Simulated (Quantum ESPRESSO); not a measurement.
## MnO2 (Pyrolusite): parallel and opposed starts

Aim: find out which collinear order of MnO2 (Pyrolusite) costs least.

Calculated with Quantum ESPRESSO 7.5; PBE with U = 4 eV on Mn d (ortho-atomic projectors); plane waves with GBRV 1.5 PBE potentials, no spin-orbit coupling.

**What experiment says.**

For MnO2, rutile (bulk crystal), “Local electronic structure of dilute hydrogen in beta-MnO2” (2024, arxiv:2401.02109) quotes earlier work: moment (ordered Mn moment in helical phase) 2.34 μB [Earlier experimental value quoted in discussion; measurement temperature and sample not …].

## (1) The starting structure

Symmetry: P4_2/mnm, No. 136, tetragonal system. Conventional cell: a = 4.398 Å, b = 4.398 Å, c = 2.873 Å, α = 90.00°, β = 90.00°, γ = 90.00°. Nearest to Mn lie 6 O at 1.88 to 1.90 Å. O has 3 Mn at 1.88 to 1.90 Å nearest. Farther neighbours and most contacts between anions are not listed.

The cell comes from the Crystallography Open Database.

## (2) Start 1: ferro ++

The signs are those of the starting moments on the seeded atoms, the atoms that are given a moment.

Contents of pw.in:

```
&CONTROL
  calculation = 'scf'
  prefix = 'pwscf'
  outdir = './tmp'
  pseudo_dir = './pseudo'
  disk_io = 'nowf'
/
&SYSTEM
  ibrav = 0
  celldm(1) = 8
  nat = 6
  ntyp = 2
  ecutwfc = 40
  ecutrho = 280
  nbnd = 42
  occupations = 'smearing'
  smearing = 'fd'
  degauss = 0.00367493
  nspin = 2
  starting_magnetization(1) = 0.3
  starting_magnetization(2) = 0
/
&ELECTRONS
  conv_thr = 1.2d-08
  electron_maxstep = 150
  mixing_beta = 0.3
/
ATOMIC_SPECIES
Mn     54.9380 mn_pbe_v1.5.uspp.F.UPF
O      15.9990 o_pbe_v1.2.uspp.F.UPF
CELL_PARAMETERS alat
   1.0389478017427    0.0000000000000    0.0000000000000
   0.0000000000000    1.0389478017427    0.0000000000000
   0.0000000000000    0.0000000000000    0.6786478945062
ATOMIC_POSITIONS crystal
Mn      0.0000000000    0.0000000000    0.0000000000
Mn      0.5000000000    0.5000000000    0.5000000000
O       0.3051500000    0.3051500000    0.0000000000
O       0.1948500000    0.8051500000    0.5000000000
O       0.6948500000    0.6948500000    0.0000000000
O       0.8051500000    0.1948500000    0.5000000000
K_POINTS automatic
8 8 8 0 0 0
HUBBARD {ortho-atomic}
U Mn-3d 4.0000
```

Run with:

```console
> OMP_NUM_THREADS=1 mpirun -n 4 pw.x -nk 4 -in pw.in > pw.out
```

What it wrote:

```text
Program PWSCF v.7.5 starts

     Message from routine setup:
     using ibrav=0 with symmetry is DISCOURAGED, use correct ibrav instead

     K-points division:     npool     =       4
     Subspace diagonalization in iterative solution of the eigenvalue problem:

     G-vector sticks info
     --------------------
     sticks:   dense  smooth     PW     G-vecs:    dense   smooth      PW
     Sum        1541     877    277                29729    12801    2281

     Using Slab Decomposition

     bravais-lattice index     =            0
     lattice parameter (alat)  =       8.0000  a.u.
     unit-cell volume          =     375.0610 (a.u.)^3
     number of atoms/cell      =            6
     number of atomic types    =            2
     number of electrons       =        54.00
     number of Kohn-Sham states=           42
     kinetic-energy cutoff     =      40.0000  Ry
     charge density cutoff     =     280.0000  Ry
     scf convergence threshold =      1.2E-08
     mixing beta               =       0.3000
     number of iterations used =            8  plain     mixing
     Exchange-correlation= SLA  PW   PBE  PBE
                           (   1   4   3   4   0   0   0)
     Hubbard projectors: ortho-atomic
     Hubbard parameters of DFT+U (Dudarev formulation) in eV:
     U(Mn-3d) =  4.0000

     Internal variables: lda_plus_u =T, lda_plus_u_kind = 0

     Internal variables: orbital_resolved =F, hub_pot_fix =F, apply_U = F

     celldm(1)=   8.000000  celldm(2)=   0.000000  celldm(3)=   0.000000
     celldm(4)=   0.000000  celldm(5)=   0.000000  celldm(6)=   0.000000

     crystal axes: (cart. coord. in units of alat)
               a(1) = (   1.038948   0.000000   0.000000 )
               a(2) = (   0.000000   1.038948   0.000000 )
               a(3) = (   0.000000   0.000000   0.678648 )

     reciprocal axes: (cart. coord. in units 2 pi/alat)
               b(1) = (  0.962512  0.000000  0.000000 )
               b(2) = (  0.000000  0.962512  0.000000 )
               b(3) = (  0.000000  0.000000  1.473518 )

     PseudoPot. # 1 for Mn read from file:
     mn_pbe_v1.5.uspp.F.UPF
     Pseudo is Ultrasoft + core correction, Zval = 15.0
     Generated by new atomic code, or converted to UPF format
     Using radial grid of  859 points,  6 beta functions with:
                l(1) =   0
                l(2) =   0
                l(3) =   1
                l(4) =   1
                l(5) =   2
                l(6) =   2
     Q(r) pseudized with  8 coefficients,  rinner =    0.950   0.950   0.950
                                                       0.950   0.950

     PseudoPot. # 2 for O  read from file:
     o_pbe_v1.2.uspp.F.UPF
     Pseudo is Ultrasoft + core correction, Zval =  6.0
     Generated by new atomic code, or converted to UPF format
     Using radial grid of  737 points,  5 beta functions with:
                l(1) =   0
                l(2) =   0
                l(3) =   1
                l(4) =   1
                l(5) =   2
     Q(r) pseudized with  8 coefficients,  rinner =    0.900   0.900   0.900
                                                       0.900   0.900

     atomic species   valence    mass     pseudopotential
     Mn               15.00    54.93800     Mn( 1.00)
     O                 6.00    15.99900     O ( 1.00)

     Starting magnetic structure
     atomic species   magnetization
     Mn              0.300
     O               0.000

     16 Sym. Ops., with inversion, found ( 8 have fractional translation)

   Cartesian axes

     site n.     atom                  positions (alat units)
         1        Mn     tau(   1) = (   0.0000000   0.0000000   0.0000000  )
         2        Mn     tau(   2) = (   0.5194739   0.5194739   0.3393239  )
         3        O      tau(   3) = (   0.3170349   0.3170349   0.0000000  )
         4        O      tau(   4) = (   0.2024390   0.8365088   0.3393239  )
         5        O      tau(   5) = (   0.7219129   0.7219129   0.0000000  )
         6        O      tau(   6) = (   0.8365088   0.2024390   0.3393239  )

     number of k points=    75  Fermi-Dirac smearing, width (Ry)=  0.0037
                       cart. coord. in units 2pi/alat
        k(    1) = (   0.0000000   0.0000000   0.0000000), wk =   0.0019531
        k(    2) = (   0.0000000   0.0000000   0.1841898), wk =   0.0039062
        k(    3) = (   0.0000000   0.0000000   0.3683795), wk =   0.0039062
        k(    4) = (   0.0000000   0.0000000   0.5525693), wk =   0.0039062
        k(    5) = (   0.0000000   0.0000000  -0.7367591), wk =   0.0019531
        [... 70 further k-points ...]

     Dense  grid:    29729 G-vectors     FFT dimensions: (  48,  48,  30)

     Smooth grid:    12801 G-vectors     FFT dimensions: (  36,  36,  24)

     Check: negative core charge=   -0.000046
     Generating pointlists ...
     new r_m :   0.1831 (alat units)  1.4651 (a.u.) for type    1
     new r_m :   0.1831 (alat units)  1.4651 (a.u.) for type    2

     Initial potential from superposition of free atoms

     starting charge      52.9998, renormalised to      54.0000

     STARTING HUBBARD OCCUPATIONS:

     =================== HUBBARD OCCUPATIONS ===================
     ------------------------ ATOM    1 ------------------------
     Tr[ns(  1)] (up, down, total) =   5.00000  0.00000  5.00000
     Atomic magnetic moment for atom   1 =   5.00000
     [... lines left out ...]
     ------------------------ ATOM    2 ------------------------
     Tr[ns(  2)] (up, down, total) =   5.00000  0.00000  5.00000
     Atomic magnetic moment for atom   2 =   5.00000
     [... lines left out ...]
     Number of occupied Hubbard levels =   10.0000

     Atomic wfc used for Hubbard projectors are orthogonalized

     Starting wfcs are   42 randomized atomic wfcs

     Self-consistent Calculation

     iteration #  1     ecut=    40.00 Ry     beta= 0.30
     Davidson diagonalization with overlap
     ethr =  1.00E-02,  avg # of iterations =  5.3

     =================== HUBBARD OCCUPATIONS ===================
     ------------------------ ATOM    1 ------------------------
     Tr[ns(  1)] (up, down, total) =   3.57409  0.34894  3.92304
     Atomic magnetic moment for atom   1 =   3.22515
     [... lines left out ...]
     ------------------------ ATOM    2 ------------------------
     Tr[ns(  2)] (up, down, total) =   3.57409  0.34894  3.92304
     Atomic magnetic moment for atom   2 =   3.22515
     [... lines left out ...]
     Number of occupied Hubbard levels =    7.8461

     total energy              =    -550.42388418 Ry
     estimated scf accuracy    <       4.43415140 Ry

     total magnetization       =     6.00 Bohr mag/cell
     absolute magnetization    =     6.85 Bohr mag/cell

     iteration #  2     ecut=    40.00 Ry     beta= 0.30
     Davidson diagonalization with overlap
     ethr =  8.21E-03,  avg # of iterations =  1.5

     total energy              =    -551.20790927 Ry
     estimated scf accuracy    <       0.61913239 Ry

     total magnetization       =     6.20 Bohr mag/cell
     absolute magnetization    =     7.33 Bohr mag/cell

     iteration #  3     ecut=    40.00 Ry     beta= 0.30
     Davidson diagonalization with overlap
     ethr =  1.15E-03,  avg # of iterations =  1.4

     negative rho (up, down):  0.000E+00 3.780E-04

     total energy              =    -551.29571484 Ry
     estimated scf accuracy    <       0.16351269 Ry

     total magnetization       =     6.00 Bohr mag/cell
     absolute magnetization    =     7.02 Bohr mag/cell

     [... further iterations left out ...]

     iteration # 12     ecut=    40.00 Ry     beta= 0.30
     Davidson diagonalization with overlap
     ethr =  5.75E-09,  avg # of iterations =  1.3

     negative rho (up, down):  0.000E+00 4.511E-04

     total energy              =    -551.36549109 Ry
     estimated scf accuracy    <       0.00000064 Ry

     total magnetization       =     6.03 Bohr mag/cell
     absolute magnetization    =     6.92 Bohr mag/cell

     iteration # 13     ecut=    40.00 Ry     beta= 0.30
     Davidson diagonalization with overlap
     ethr =  1.19E-09,  avg # of iterations =  2.0

     negative rho (up, down):  0.000E+00 4.528E-04

     total energy              =    -551.36549197 Ry
     estimated scf accuracy    <       0.00000021 Ry

     total magnetization       =     6.03 Bohr mag/cell
     absolute magnetization    =     6.91 Bohr mag/cell

     iteration # 14     ecut=    40.00 Ry     beta= 0.30
     Davidson diagonalization with overlap
     ethr =  3.82E-10,  avg # of iterations =  1.0

     negative rho (up, down):  0.000E+00 4.527E-04

     total energy              =    -551.36549216 Ry
     estimated scf accuracy    <       0.00000002 Ry

     total magnetization       =     6.03 Bohr mag/cell
     absolute magnetization    =     6.92 Bohr mag/cell

     iteration # 15     ecut=    40.00 Ry     beta= 0.30
     Davidson diagonalization with overlap
     ethr =  2.96E-11,  avg # of iterations =  1.5

     negative rho (up, down):  0.000E+00 4.525E-04

     Magnetic moment per site  (integrated on atomic sphere of radius R)
     atom   1 (R=0.183)  charge= 11.6192  magn=  2.7079
     atom   2 (R=0.183)  charge= 11.6192  magn=  2.7079
     atom   3 (R=0.183)  charge=  5.2404  magn= -0.0650
     atom   4 (R=0.183)  charge=  5.2404  magn= -0.0650
     atom   5 (R=0.183)  charge=  5.2404  magn= -0.0650
     atom   6 (R=0.183)  charge=  5.2404  magn= -0.0650

     End of self-consistent calculation

     =================== HUBBARD OCCUPATIONS ===================
     ------------------------ ATOM    1 ------------------------
     Tr[ns(  1)] (up, down, total) =   4.05441  0.94043  4.99484
     Atomic magnetic moment for atom   1 =   3.11399
     [... lines left out ...]
     ------------------------ ATOM    2 ------------------------
     Tr[ns(  2)] (up, down, total) =   4.05441  0.94043  4.99484
     Atomic magnetic moment for atom   2 =   3.11399
     [... lines left out ...]
     Number of occupied Hubbard levels =    9.9897

     Number of k-points >= 100: set verbosity='high' to print the bands.

     the Fermi energy is    10.4727 ev

!    total energy              =    -551.36549226 Ry
     estimated scf accuracy    <          4.9E-09 Ry
     smearing contrib. (-TS)   =      -0.00034171 Ry
     internal energy E=F+TS    =    -551.36515055 Ry

     The total energy is F=E-TS. E is the sum of the following terms:
     one-electron contribution =    -262.16778205 Ry
     hartree contribution      =     158.61246058 Ry
     xc contribution           =     -82.30098088 Ry
     ewald contribution        =    -365.87303250 Ry
     Hubbard energy            =       0.36418430 Ry

     total magnetization       =     6.03 Bohr mag/cell
     absolute magnetization    =     6.91 Bohr mag/cell

     convergence has been achieved in  15 iterations

=------------------------------------------------------------------------------=
   JOB DONE.
=------------------------------------------------------------------------------=
```

It took 67 s on 4 MPI ranks of Intel Xeon Platinum 8259CL at 2.50GHz (Skylake/Cascade Lake), shared host; peak memory 0.57 GiB; 4.5 min of CPU time.

Spin moment in the atom's sphere by atom:

| atom | spin moment in the atom's sphere (μB) |
| --- | --- |
| Mn1 | 2.71 |
| Mn2 | 2.71 |
| O3 | -0.07 |
| O4 | -0.07 |
| O5 | -0.07 |
| O6 | -0.07 |

This step gave:

```
smearing term TS       : 0.004649 eV
magnetization          : 6.03 μB
absolute magnetization : 6.915 μB
final state            : ferromagnetic
```

Spin density in the ab plane at fractional z = 0.000, with atoms of Mn and O within 0.2 Å of it.

Ten even steps from '_' (-0.2 e/Å³) to '@' (4.9 e/Å³), each cell a mean:
```
@@++..__________________..==
--::______________________..
____________________________
____________________________
____________________________
____________________________
____________________________
____________________________
____________________________
____________________________
____________________________
..________________________..
**..____________________::++
@@**..__________________--@@
```
Columns run along a (4.4 Å), rows up along b (4.4 Å). Atoms in or near the plane, at fractional coordinates: Mn at (0.00, 0.00), O at (0.31, 0.31), O at (0.69, 0.69).

Valence density in the ab plane at fractional z = 0.000, with atoms of Mn and O within 0.2 Å of it. It is the smooth field of the valence electrons, not physical close to the nuclei.

Ten steps, logarithmic in the rise over the least value, from '_' (0 e/Å³) to '@' (17 e/Å³), each cell a mean:
```
@@%%++..__________..::--**@@
##**--..______..::--==--==**
--::..________::==****++----
..__________..--**####**==::
____________..--**####**--..
________......::==****==::__
____..::::::..::::----::..__
__..::==++==--........______
__::==**##**==::..__________
..::++##%%##++::..__________
::::==**##**==::________....
++==--==++==::..______..--++
@@##==::::::..________::**%%
@@@@++::..__________..--##@@
```
Columns run along a (4.4 Å), rows up along b (4.4 Å). Atoms in or near the plane, at fractional coordinates: Mn at (0.00, 0.00), O at (0.31, 0.31), O at (0.69, 0.69).

(Part 1 of 3 ends here.)

[Logs and program files are shortened in this print: banners, set-up blocks, solver, clock and traceback lines can be left out without a mark of their own.]

[Logs are printed without paths, hosts, clocks, repeated set-up lines and the standing remarks that a program may print on its own settings, such as how far it seeks lower states.]

[Hosts, paths, dates, database ids (printed as entryN), source tags and the programs' standing remarks are cut or masked in the printed files.]

[Where a cell is said to come from a database of computed structures, the database is the Materials Project.]
